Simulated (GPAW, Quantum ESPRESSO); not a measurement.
**O K ELNES/XANES of SrMoO3 (Pm-3m) from DFT**

Do two independent programs agree on the O K edge of SrMoO3 (Pm-3m)? The same cell and functional are run with XSpectra and with GPAW.

Calculated with Quantum ESPRESSO 7.5; core-hole supercells, plane-wave PAW LDA (first program; GPAW 26.7.0 follows as the second).

Most raw output is cut from this account.

**1. The starting structure**

It takes space group Pm-3m (No. 221, cubic). Conventional cell: a = 4.081 Å, b = 4.081 Å, c = 4.081 Å, α = 90.00°, β = 90.00°, γ = 90.00°. Nearest to Mo lie 6 O at 2.04 Å. Nearest to Sr lie 12 O at 2.89 Å. Nearest to O lie 2 Mo at 2.04 Å and 4 Sr at 2.89 Å. Farther neighbours and most contacts between anions are not listed.

As a file:

```cif
data_structure
_symmetry_space_group_name_H-M 'Pm-3m'
_symmetry_Int_Tables_number 221
_cell_length_a 4.0806
_cell_length_b 4.0806
_cell_length_c 4.0806
_cell_angle_alpha 90.000
_cell_angle_beta 90.000
_cell_angle_gamma 90.000
_cell_volume 67.95
loop_
_atom_site_label
_atom_site_type_symbol
_atom_site_symmetry_multiplicity
_atom_site_Wyckoff_symbol
_atom_site_fract_x
_atom_site_fract_y
_atom_site_fract_z
_atom_site_occupancy
Mo1 Mo 1 a 0.00000 0.00000 0.00000 1
Sr1 Sr 1 b 0.50000 0.50000 0.50000 1
O1 O 3 d 0.00000 0.00000 0.50000 1
```

**2. The field without a hole (Quantum ESPRESSO)**

A plain self-consistent run shows whether there is a gap, which decides the set-up of the core-hole run.

The PAW data sets are made with ld1.x, with reconstruction data.

The input, scf.in:

```
&control
   calculation='scf', prefix='x', pseudo_dir='../pp', outdir='tmp', tprnfor=.true.
/
&system
   ibrav=0, nat=5, ntyp=4, nbnd=26
   ecutwfc=50, ecutrho=360
   occupations='smearing', smearing='mv', degauss=0.015
/
&electrons
   conv_thr=5.0e-08, electron_maxstep=120
   mixing_beta=0.5
/
ATOMIC_SPECIES
Mo 1.0 Mo.lda-spn-kjpaw.UPF
Sr 1.0 Sr.lda-spn-kjpaw.UPF
O3 1.0 O.lda-n-kjpaw.UPF
O 1.0 O.lda-n-kjpaw.UPF
CELL_PARAMETERS angstrom
  4.08057900 0.00000000 0.00000000
  0.00000000 4.08057900 0.00000000
  0.00000000 0.00000000 4.08057900
ATOMIC_POSITIONS crystal
Mo   0.00000000 0.00000000 0.00000000
Sr   0.50000000 0.50000000 0.50000000
O3   0.00000000 0.00000000 0.50000000
O    0.00000000 0.50000000 0.00000000
O    0.50000000 0.00000000 0.00000000
K_POINTS automatic
7 7 7 0 0 0
```

Launch:

```console
OMP_NUM_THREADS=1 mpirun --oversubscribe --bind-to none -np 4 pw.x -nk 4 -in scf.in > scf.out
```

Wall time 21 s (4 MPI ranks of Arm Neoverse V2, shared host); peak memory 0.13 GiB; 85 s of CPU time.

Absorbing atoms carry a label of their own (element plus a letter or digit), as the spectrum program needs them as separate species.

The mesh shows no gap, so the system is treated as a metal and the core electron is put at the Fermi level (neutral cell).

**3. Spectrum without a core hole, O atom 3 (Quantum ESPRESSO)**

This cheap baseline ignores the attraction of the hole: it shows the absorber's empty states as they are in the ground state.

The absorber has 2 Mo at 2.04 Å (linear, site symmetry 4/mmm).

The input, xspectra.in:

```
&input_xspectra
   calculation='xanes_dipole', edge='K'
   prefix='x', outdir='tmp', xiabs=3, xe0=12.1384
   xonly_plot=.false., x_save_file='xanes.sav'
   xniter=3000, xcheck_conv=20, xerror=0.005
   xcoordcrys=.false., xepsilon(1)=1, xepsilon(2)=0, xepsilon(3)=0
/
&plot
   xnepoint=413, xemin=-10, xemax=45, terminator=.true., cut_occ_states=.true.
   xgamma=0.4
/
&pseudos
   filecore='../O.wfc'
/
&cut_occ
   cut_desmooth=0.1, cut_stepl=0.05, cut_stepu=0.05, cut_ierror=1e-5
/
7 7 7 0 0 0
```

Launch:

```console
OMP_NUM_THREADS=1 mpirun --oversubscribe --bind-to none -np 4 xspectra.x -nk 4 -in xspectra.in > xspectra.out
```

Elapsed: 98 s, on 4 MPI ranks; peak memory 0.11 GiB.

The O K spectrum, O atom 3, no core hole (energy from the energy zero of the input (xe0, at the border of filled and empty states); intensity scaled to a mean of 1 over the first 20 eV; the points at xe0, where the cut of filled states can leave a spike, are interpolated):

| E (eV) | intensity |
| --- | --- |
| -2.0 | 0.08 |
| -1.5 | 0.11 |
| -1.0 | 0.16 |
| -0.5 | 0.31 |
| 0.0 | 0.80 |
| 0.5 | 1.47 |
| 1.0 | 1.28 |
| 1.5 | 0.74 |
| 2.0 | 0.51 |
| 2.5 | 0.62 |
| 3.0 | 0.79 |
| 3.5 | 1.06 |
| 4.0 | 1.59 |
| 4.5 | 1.87 |
| 5.0 | 1.99 |
| 5.5 | 2.27 |
| 6.0 | 1.89 |
| 6.5 | 1.42 |
| 7.0 | 0.82 |
| 7.5 | 0.54 |
| 8.0 | 0.74 |
| 8.5 | 0.74 |
| 9.0 | 0.66 |
| 9.5 | 0.89 |
| 10.0 | 0.92 |
| 10.5 | 1.01 |
| 11.0 | 1.40 |
| 11.5 | 1.59 |
| 12.0 | 1.44 |
| 12.5 | 1.03 |
| 13.0 | 0.85 |
| 13.5 | 0.67 |
| 14.0 | 0.52 |
| 14.5 | 0.44 |
| 15.0 | 0.44 |
| 15.5 | 0.50 |
| 16.0 | 0.65 |
| 16.5 | 0.78 |
| 17.0 | 0.85 |
| 17.5 | 1.05 |
| 18.0 | 0.93 |
| 18.5 | 0.81 |
| 19.0 | 0.72 |
| 19.5 | 0.74 |
| 20.0 | 0.64 |
| 20.5 | 0.52 |
| 21.0 | 0.42 |
| 21.5 | 0.37 |
| 22.0 | 0.35 |
| 22.5 | 0.29 |
| 23.0 | 0.32 |
| 23.5 | 0.30 |
| 24.0 | 0.35 |
| 24.5 | 0.46 |
| 25.0 | 0.49 |
| 25.5 | 0.50 |
| 26.0 | 0.54 |
| 26.5 | 0.51 |
| 27.0 | 0.53 |
| 27.5 | 0.62 |
| 28.0 | 0.67 |
| 28.5 | 0.75 |
| 29.0 | 0.75 |
| 29.5 | 0.80 |
| 30.0 | 0.84 |
| 30.5 | 0.98 |
| 31.0 | 1.03 |
| 31.5 | 1.16 |
| 32.0 | 1.06 |

Main maxima below 24 eV (height): 0.7 eV (1.58), 5.5 eV (2.28), 8.3 eV (0.79), 9.8 eV (0.97), 11.4 eV (1.60) and 17.6 eV (1.07). A K edge sees empty p states; the first features are O p mixed into the empty d states of the Mo neighbours, and the broad ones above probably into the cations' higher empty bands.

**4. Another broadening**

The final state's lifetime shortens with energy, so measured features broaden above the edge; the saved Lanczos coefficients are redrawn with a width that grows.

The input, xspectra_plot.in:

```
&input_xspectra
   calculation='xanes_dipole', edge='K'
   prefix='x', outdir='tmp', xiabs=3, xe0=12.1384
   xonly_plot=.true., x_save_file='xanes.sav'
   xniter=3000, xcheck_conv=20, xerror=0.005
   xcoordcrys=.false., xepsilon(1)=1, xepsilon(2)=0, xepsilon(3)=0
/
&plot
   xnepoint=413, xemin=-10, xemax=45, terminator=.true., cut_occ_states=.true.
   gamma_mode='variable', gamma_energy(1)=4, gamma_energy(2)=25, gamma_value(1)=0.3, gamma_value(2)=2.5
/
&pseudos
   filecore='../O.wfc'
/
&cut_occ
   cut_desmooth=0.1, cut_stepl=0.05, cut_stepu=0.05, cut_ierror=1e-5
/
7 7 7 0 0 0
```

Launch:

```console
OMP_NUM_THREADS=1 xspectra.x -in xspectra_plot.in > xspectra_plot.out
```

Elapsed: 6.9 s, on 1 MPI rank; peak memory 0.05 GiB.

With a Lorentzian half width 0.3 eV up to 4 eV, rising linearly to 2.5 eV at 25 eV, the maxima are 0.7 eV (1.88), 5.4 eV (2.24), 11.4 eV (1.21) and 17.5 eV (0.76).

**5. Reference energy of the supercell (Quantum ESPRESSO)**

The photon energy needs a difference of total energies, so the cell and mesh of the coming hole run are first run without a hole.

The input, scf.in:

```
&control
   calculation='scf', prefix='x', pseudo_dir='../pp', outdir='tmp', tprnfor=.true.
/
&system
   ibrav=0, nat=10, ntyp=3, nbnd=52
   ecutwfc=50, ecutrho=360
   occupations='smearing', smearing='mv', degauss=0.015
/
&electrons
   conv_thr=1.0e-07, electron_maxstep=120
   mixing_beta=0.5
/
ATOMIC_SPECIES
Mo 1.0 Mo.lda-spn-kjpaw.UPF
Sr 1.0 Sr.lda-spn-kjpaw.UPF
O 1.0 O.lda-n-kjpaw.UPF
CELL_PARAMETERS angstrom
  4.08057900 0.00000000 4.08057900
  0.00000000 4.08057900 4.08057900
  0.00000000 -4.08057900 4.08057900
ATOMIC_POSITIONS crystal
Mo   0.00000000 0.00000000 0.00000000
Mo   0.00000000 0.50000000 0.50000000
Sr   0.50000000 0.25000000 0.75000000
Sr   0.50000000 0.75000000 0.25000000
O    0.00000000 0.25000000 0.25000000
O    0.00000000 0.75000000 0.75000000
O    0.00000000 0.25000000 0.75000000
O    0.00000000 0.75000000 0.25000000
O    0.50000000 0.75000000 0.75000000
O    0.50000000 0.25000000 0.25000000
K_POINTS automatic
6 6 6 0 0 0
```

Launch:

```console
OMP_NUM_THREADS=1 mpirun --oversubscribe --bind-to none -np 4 pw.x -nk 4 -in scf.in > scf.out
```

It took 55 s on 4 MPI ranks; peak memory 0.23 GiB.

Reference energy: -405199.470 eV with the cores included.

**6. The atom with a core hole (Quantum ESPRESSO)**

The final state has one core electron fewer, so a PAW data set is made for an atom with that hole.

The input, O.lda-n-kjpaw-1sch.ld1.in:

```
&input
   title='O', zed=8., rel=1, iswitch=3, dft='PZ',
   config='1s1 2s2 2p5'
/
&inputp
   file_pseudopw='O.lda-n-kjpaw-1sch.UPF', author='',
   lpaw=.true.,
   pseudotype=3,
   lloc=-1,
   rcloc=1.1,
   which_augfun='PSQ',
   rmatch_augfun_nc=.true.,
   nlcc=.true.,
   new_core_ps=.true.,
   rcore=0.7,
   tm=.true.,
   zval=7,
   lgipaw_reconstruction=.true., use_paw_as_gipaw=.true.
/
4
2S  1  0  2.00  0.00  1.00  1.30  0.0
2S  1  0  0.00  1.00  1.00  1.30  0.0
2P  2  1  5.00  0.00  0.90  1.35  0.0
2P  2  1  0.00  0.05  0.90  1.35  0.0
```

Launch:

```console
ld1.x < O.lda-n-kjpaw-1sch.ld1.in > O.lda-n-kjpaw-1sch.ld1.out
```

Run time: 0.62 s. Hardware: 1 MPI rank; peak memory 0.12 GiB.

Removing the core electron and adding it to the valence shell costs the free atom 530.6 eV.

**7. Supercell with XCH, O atom 3 (Quantum ESPRESSO)**

The holes are 5.8 Å apart. The excited electron is kept in the cell, where it fills the lowest empty states and screens the hole.

scf.in, as its differences from that of step 5:

```diff
@@ -4,3 +4,3 @@
 &system
-   ibrav=0, nat=10, ntyp=3, nbnd=52
+   ibrav=0, nat=10, ntyp=4, nbnd=53
    ecutwfc=50, ecutrho=360
@@ -15,2 +15,3 @@
 Sr 1.0 Sr.lda-spn-kjpaw.UPF
+O0 1.0 O.lda-n-kjpaw-1sch.UPF
 O 1.0 O.lda-n-kjpaw.UPF
@@ -25,3 +26,3 @@
 Sr   0.50000000 0.75000000 0.25000000
-O    0.00000000 0.25000000 0.25000000
+O0   0.00000000 0.25000000 0.25000000
 O    0.00000000 0.75000000 0.75000000
```

Launch:

```console
OMP_NUM_THREADS=1 mpirun --oversubscribe --bind-to none -np 4 pw.x -nk 4 -in scf.in > scf.out
```

Elapsed: 89 s, on 4 MPI ranks; peak memory 0.25 GiB.

Energy with the hole: -404664.901 eV, cores included.

**8. Spectrum with XCH, O atom 3 (Quantum ESPRESSO)**

The Lanczos recursion gives the spectrum without computing empty bands; each polarisation needs a run of its own on the full k mesh. xe0 is set between filled and empty states, and states below it are cut, here at the Fermi level, which holds the excited electron. The file of filecore holds the core orbital, taken from the hole-free data set.

xspectra.in, as its differences from that of step 3:

```diff
@@ -2,3 +2,3 @@
    calculation='xanes_dipole', edge='K'
-   prefix='x', outdir='tmp', xiabs=3, xe0=12.1384
+   prefix='x', outdir='tmp', xiabs=3, xe0=12.6217
    xonly_plot=.false., x_save_file='xanes.sav'
```

xspectra_1.in, as its differences from xspectra.in of step 8:

```diff
@@ -5,3 +5,3 @@
    xniter=3000, xcheck_conv=20, xerror=0.005
-   xcoordcrys=.false., xepsilon(1)=1, xepsilon(2)=0, xepsilon(3)=0
+   xcoordcrys=.false., xepsilon(1)=0, xepsilon(2)=0, xepsilon(3)=1
 /
```

Launch:

```console
OMP_NUM_THREADS=1 mpirun --oversubscribe --bind-to none -np 4 xspectra.x -nk 4 -in xspectra.in > xspectra.out
```

Elapsed: 6.5 min, on 4 MPI ranks; peak memory 0.18 GiB.

The O K spectrum, O atom 3, excited-electron core hole (neutral cell) (energy from the energy zero of the input (xe0, at the border of filled and empty states); intensity scaled to a mean of 1 over the first 20 eV; the points at xe0, where the cut of filled states can leave a spike, are interpolated):

| E (eV) | intensity |
| --- | --- |
| -2.0 | 0.08 |
| -1.5 | 0.11 |
| -1.0 | 0.17 |
| -0.5 | 0.33 |
| 0.0 | 0.72 |
| 0.5 | 0.90 |
| 1.0 | 0.72 |
| 1.5 | 0.63 |
| 2.0 | 0.89 |
| 2.5 | 1.27 |
| 3.0 | 1.87 |
| 3.5 | 2.20 |
| 4.0 | 2.07 |
| 4.5 | 1.98 |
| 5.0 | 1.65 |
| 5.5 | 1.23 |
| 6.0 | 0.86 |
| 6.5 | 0.65 |
| 7.0 | 0.62 |
| 7.5 | 0.82 |
| 8.0 | 0.92 |
| 8.5 | 1.01 |
| 9.0 | 1.07 |
| 9.5 | 1.21 |
| 10.0 | 1.34 |
| 10.5 | 1.50 |
| 11.0 | 1.24 |
| 11.5 | 1.03 |
| 12.0 | 0.82 |
| 12.5 | 0.63 |
| 13.0 | 0.48 |
| 13.5 | 0.41 |
| 14.0 | 0.42 |
| 14.5 | 0.48 |
| 15.0 | 0.66 |
| 15.5 | 0.87 |
| 16.0 | 0.89 |
| 16.5 | 1.04 |
| 17.0 | 1.14 |
| 17.5 | 0.97 |
| 18.0 | 0.86 |
| 18.5 | 0.80 |
| 19.0 | 0.66 |
| 19.5 | 0.54 |
| 20.0 | 0.47 |
| 20.5 | 0.44 |
| 21.0 | 0.42 |
| 21.5 | 0.39 |
| 22.0 | 0.37 |
| 22.5 | 0.38 |
| 23.0 | 0.44 |
| 23.5 | 0.49 |
| 24.0 | 0.59 |
| 24.5 | 0.65 |
| 25.0 | 0.69 |
| 25.5 | 0.69 |
| 26.0 | 0.75 |
| 26.5 | 0.85 |
| 27.0 | 0.93 |
| 27.5 | 0.98 |
| 28.0 | 0.97 |
| 28.5 | 0.98 |
| 29.0 | 1.07 |
| 29.5 | 1.17 |
| 30.0 | 1.13 |
| 30.5 | 1.14 |
| 31.0 | 1.24 |
| 31.5 | 1.08 |
| 32.0 | 0.83 |

Main maxima below 24 eV (height): 0.3 eV (0.95), 3.6 eV (2.21), 10.4 eV (1.52) and 16.8 eV (1.15). 

The total-energy difference is 534.57 eV. One term is added: -8.83 eV, since the hole is spin-paired here and a spin-polarised one costs that much less in the free atom (computed apart). The photon energy is then 525.74 eV. The functional leaves an error in such absolute values: in the free atom LDA prices this hole 4.1 eV below PBE (computed apart), and PBE is itself good to a few eV.

**9. Another broadening**

xspectra_plot.in, as its differences from that of step 4:

```diff
@@ -2,3 +2,3 @@
    calculation='xanes_dipole', edge='K'
-   prefix='x', outdir='tmp', xiabs=3, xe0=12.1384
+   prefix='x', outdir='tmp', xiabs=3, xe0=12.6217
    xonly_plot=.true., x_save_file='xanes.sav'
```

Launch:

```console
OMP_NUM_THREADS=1 xspectra.x -in xspectra_plot.in > xspectra_plot.out
```

It took 7.6 s on 1 MPI rank; peak memory 0.05 GiB.

With a Lorentzian half width 0.3 eV up to 4 eV, rising linearly to 2.5 eV at 25 eV, the maxima are 0.1 eV (1.09), 3.6 eV (2.37), 4.3 eV (2.14), 10.3 eV (1.21) and 16.7 eV (0.83).

**10. Ground state of the crystal (GPAW)**

The second program starts from its own ground state, on the same cell and functional.

The input, scf.py:

```python
import numpy as np
from ase import Atoms
from ase.parallel import parprint, paropen
from gpaw import GPAW, PW, FermiDirac, Mixer, MixerDif, setup_paths
from gpaw.test import gen
setup_paths.insert(0, '.')
gen('O', name='nch1s', xcname='LDA', corehole=(1, 0, 0), write_xml=True)
from gpaw.mpi import world
world.barrier()

atoms = Atoms('MoSrO3',
    cell=[[4.080579, 0, 0],
     [0, 4.080579, 0],
     [0, 0, 4.080579]],
    scaled_positions=[[0, 0, 0],
     [0.5, 0.5, 0.5],
     [0, 0, 0.5],
     [0, 0.5, 0],
     [0.5, 0, 0]],
    pbc=True)
atoms.calc = calc = GPAW(legacy_gpaw=True, mode=PW(500), xc='LDA', setups={2: 'nch1s'},
    kpts={'size': (6, 6, 6), 'gamma': True}, occupations=FermiDirac(0.05),
    charge=0, mixer=Mixer(0.1, 5, 50), maxiter=150,
    convergence={'density': 0.0001}, txt='scf.txt')
energy = atoms.get_potential_energy() + calc.get_reference_energy()
ef = calc.get_fermi_level()
out = dict(energy=energy, fermi=ef, forces=atoms.get_forces().tolist())
parprint(f'all-electron energy {energy:.4f} eV, Fermi level {ef:.4f} eV')
ev = np.array([[calc.get_eigenvalues(k, s) for k in range(len(calc.get_ibz_k_points()))] for s in range(calc.get_number_of_spins())])
out['homo'], out['lumo'], out['counts'] = ev[ev < ef].max(), ev[ev > ef].min(), sorted(set((ev < ef).sum((0, 2)).tolist()))
out['filled'] = (ev[:, 0] < ef).sum(1).tolist()
import json
with paropen('out.json', 'w') as f:
    json.dump(out, f)
```

Launch:

```console
OMP_NUM_THREADS=1 mpirun -n 4 gpaw python scf.py
```

The mesh shows no gap, so the system is treated as a metal and the core electron is put at the Fermi level (neutral cell).

**11. Spectrum without a core hole, O atom 3 (GPAW)**

This cheap baseline ignores the attraction of the hole: it shows the absorber's empty states as they are in the ground state. The data set with a hole of occupation 0 only carries the core orbital.

The input, xas.py:

```python
import numpy as np
from ase import Atoms
from ase.parallel import parprint, paropen
from gpaw import GPAW, PW, FermiDirac, Mixer, MixerDif, setup_paths
from gpaw.test import gen
setup_paths.insert(0, '.')
gen('O', name='nch1s', xcname='LDA', corehole=(1, 0, 0), write_xml=True)
from gpaw.mpi import world
world.barrier()

atoms = Atoms('MoSrO3',
    cell=[[4.080579, 0, 0],
     [0, 4.080579, 0],
     [0, 0, 4.080579]],
    scaled_positions=[[0, 0, 0],
     [0.5, 0.5, 0.5],
     [0, 0, 0.5],
     [0, 0.5, 0],
     [0.5, 0, 0]],
    pbc=True)
atoms.calc = calc = GPAW(legacy_gpaw=True, mode=PW(500), xc='LDA', setups={2: 'nch1s'},
    kpts={'size': (8, 8, 8), 'gamma': True}, occupations=FermiDirac(0.1),
    charge=0, mixer=Mixer(0.1, 5, 50), maxiter=150,
    convergence={'density': 0.0001}, txt='scf.txt')
energy = atoms.get_potential_energy() + calc.get_reference_energy()
ef = calc.get_fermi_level()
out = dict(energy=energy, fermi=ef, forces=atoms.get_forces().tolist())
parprint(f'all-electron energy {energy:.4f} eV, Fermi level {ef:.4f} eV')
ev = np.array([[calc.get_eigenvalues(k, s) for k in range(len(calc.get_ibz_k_points()))] for s in range(calc.get_number_of_spins())])
out['homo'], out['lumo'], out['counts'] = ev[ev < ef].max(), ev[ev > ef].min(), sorted(set((ev < ef).sum((0, 2)).tolist()))
out['filled'] = (ev[:, 0] < ef).sum(1).tolist()

from ase.units import Ha
from gpaw.xas import dipole_matrix_elements
nb = int(calc.get_number_of_electrons() / 2) + 49
top, nb = nb, nb + 8 + nb // 12
nscf = calc.fixed_density(kpts={'size': (8, 8, 8), 'gamma': True}, nbands=nb,
    convergence={'bands': top, 'eigenstates': 1e-5}, maxiter=60, txt='nscf.txt')
cell = atoms.cell.array
ops = [cell.T @ U.T @ np.linalg.inv(cell.T) for U in nscf.wfs.kd.symmetry.op_scc]
E = np.arange(-25, 34, 0.1)
fwhm = np.interp(E, [4, 25], [0.9, 3.5])
Y, X, zero, highest = 0, 0, 1e9, 1e9
for spin in range(nscf.get_number_of_spins()):
    wfs = nscf.wfs
    A = dipole_matrix_elements(wfs.setups[2])
    eps = np.zeros((wfs.kd.nibzkpts, nb))
    d = np.zeros((3, A.shape[1], wfs.kd.nibzkpts, nb), complex)
    for kpt in wfs.kpt_u:
        if kpt.s == spin and 2 in kpt.P_ani:
            eps[kpt.k] = kpt.eps_n * Ha
            d[:, :, kpt.k] = (kpt.weight * wfs.nspins / 2) ** 0.5 * np.inner(A, kpt.P_ani[2])
    world.sum(eps)
    world.sum(d)
    T = np.einsum('amkn,bmkn->abkn', d, d.conj()).real
    T = sum(np.einsum('ai,ijkn,bj->abkn', R, T, R) for R in ops) / len(ops)
    empty = eps > ef
    zero, highest = min(zero, eps[empty].min()), min(highest, eps[:, top - 1].min())
    lines = [(eps, T, empty)] if spin == 0 else lines + [(eps, T, empty)]
for eps, T, empty in lines:
    f = np.einsum('aakn->akn', T).reshape(3, -1)
    x = eps.ravel() - zero
    w = np.interp(x, E, fwhm) / 2.35482
    g = np.exp(-0.5 * ((E[:, None] - x) / w) ** 2) / (w * (2 * np.pi) ** 0.5)
    Y = Y + (f * empty.ravel()) @ g.T
    X = X + (f * ~empty.ravel()) @ g.T
out.update(E=E.round(2).tolist(), xas=Y.tolist(), xes=X.tolist(), zero=zero, valid=highest - zero, nk=len(eps), nb=nb)
for i in range(0, len(E), 10):
    parprint(f'{E[i]:7.2f}', *(f'{v:10.3e}' for v in Y[:, i]))
import json
with paropen('out.json', 'w') as f:
    json.dump(out, f)
```

Launch:

```console
OMP_NUM_THREADS=1 mpirun -n 4 gpaw python xas.py
```

The O K spectrum, O atom 3, no core hole (energy from the lowest empty level; intensity scaled to a mean of 1 over the first 20 eV):

| E (eV) | intensity |
| --- | --- |
| -2.0 | 0.00 |
| -1.4 | 0.00 |
| -0.8 | 0.02 |
| -0.2 | 0.56 |
| 0.4 | 1.95 |
| 1.0 | 1.46 |
| 1.6 | 0.44 |
| 2.2 | 0.31 |
| 2.8 | 0.52 |
| 3.4 | 0.93 |
| 4.0 | 1.83 |
| 4.6 | 2.07 |
| 5.2 | 2.39 |
| 5.8 | 2.32 |
| 6.4 | 1.38 |
| 7.0 | 0.68 |
| 7.6 | 0.45 |
| 8.2 | 0.52 |
| 8.8 | 0.69 |
| 9.4 | 0.78 |
| 10.0 | 0.93 |
| 10.6 | 1.23 |
| 11.2 | 1.47 |
| 11.8 | 1.42 |
| 12.4 | 1.12 |
| 13.0 | 0.81 |
| 13.6 | 0.59 |
| 14.2 | 0.46 |
| 14.8 | 0.44 |
| 15.4 | 0.51 |
| 16.0 | 0.65 |
| 16.6 | 0.79 |
| 17.2 | 0.87 |
| 17.8 | 0.88 |
| 18.4 | 0.83 |
| 19.0 | 0.74 |
| 19.6 | 0.64 |
| 20.2 | 0.56 |
| 20.8 | 0.47 |
| 21.4 | 0.40 |
| 22.0 | 0.35 |
| 22.6 | 0.33 |
| 23.2 | 0.33 |
| 23.8 | 0.35 |
| 24.4 | 0.39 |
| 25.0 | 0.43 |
| 25.6 | 0.48 |
| 26.2 | 0.54 |
| 26.8 | 0.59 |
| 27.4 | 0.65 |
| 28.0 | 0.72 |
| 28.6 | 0.80 |
| 29.2 | 0.88 |
| 29.8 | 0.96 |
| 30.4 | 1.02 |
| 31.0 | 1.05 |
| 31.6 | 1.05 |

Main maxima below 24 eV (height): 0.6 eV (2.05), 5.5 eV (2.49), 11.4 eV (1.49) and 17.6 eV (0.89). 

The same matrix elements for filled bands give the O K emission of O atom 3 (ground-state approximation; energy from the lowest empty level, largest value 1):

| E (eV) | emission |
| --- | --- |
| -24.00 | 0.00 |
| -23.25 | 0.00 |
| -22.50 | 0.00 |
| -21.75 | 0.00 |
| -21.00 | 0.00 |
| -20.25 | 0.00 |
| -19.50 | 0.00 |
| -18.75 | 0.00 |
| -18.00 | 0.00 |
| -17.25 | 0.00 |
| -16.50 | 0.00 |
| -15.75 | 0.00 |
| -15.00 | 0.00 |
| -14.25 | 0.00 |
| -13.50 | 0.00 |
| -12.75 | 0.00 |
| -12.00 | 0.00 |
| -11.25 | 0.00 |
| -10.50 | 0.00 |
| -9.75 | 0.00 |
| -9.00 | 0.00 |
| -8.25 | 0.07 |
| -7.50 | 0.38 |
| -6.75 | 0.52 |
| -6.00 | 0.70 |
| -5.25 | 0.55 |
| -4.50 | 0.82 |
| -3.75 | 0.87 |
| -3.00 | 0.26 |
| -2.25 | 0.01 |
| -1.50 | 0.02 |
| -0.75 | 0.06 |
| 0.00 | 0.04 |
| 0.75 | 0.00 |
| 1.50 | 0.00 |
| 2.25 | 0.00 |
| 3.00 | 0.00 |

Emission maxima: -6.0 eV (0.70), -4.0 eV (1.00) and -0.4 eV (0.07).

(Continued in part 2 of 2.)

[Logs are printed without paths, hosts, clocks, repeated set-up lines and the standing remarks that a program may print on its own settings, such as how far it seeks lower states.]

[Hosts, paths, dates, database ids (printed as entryN), source tags and the programs' standing remarks are cut or masked in the printed files.]

[Lists of maxima count a maximum above −3 eV only where it reaches 4 % of the highest in the window and stands out from its surroundings by 2 % of it (1.5 % where it reaches 55 %); shoulders and weaker maxima are passed over, and of the rest the first, up to two pre-edge ones and the few strongest are named.]
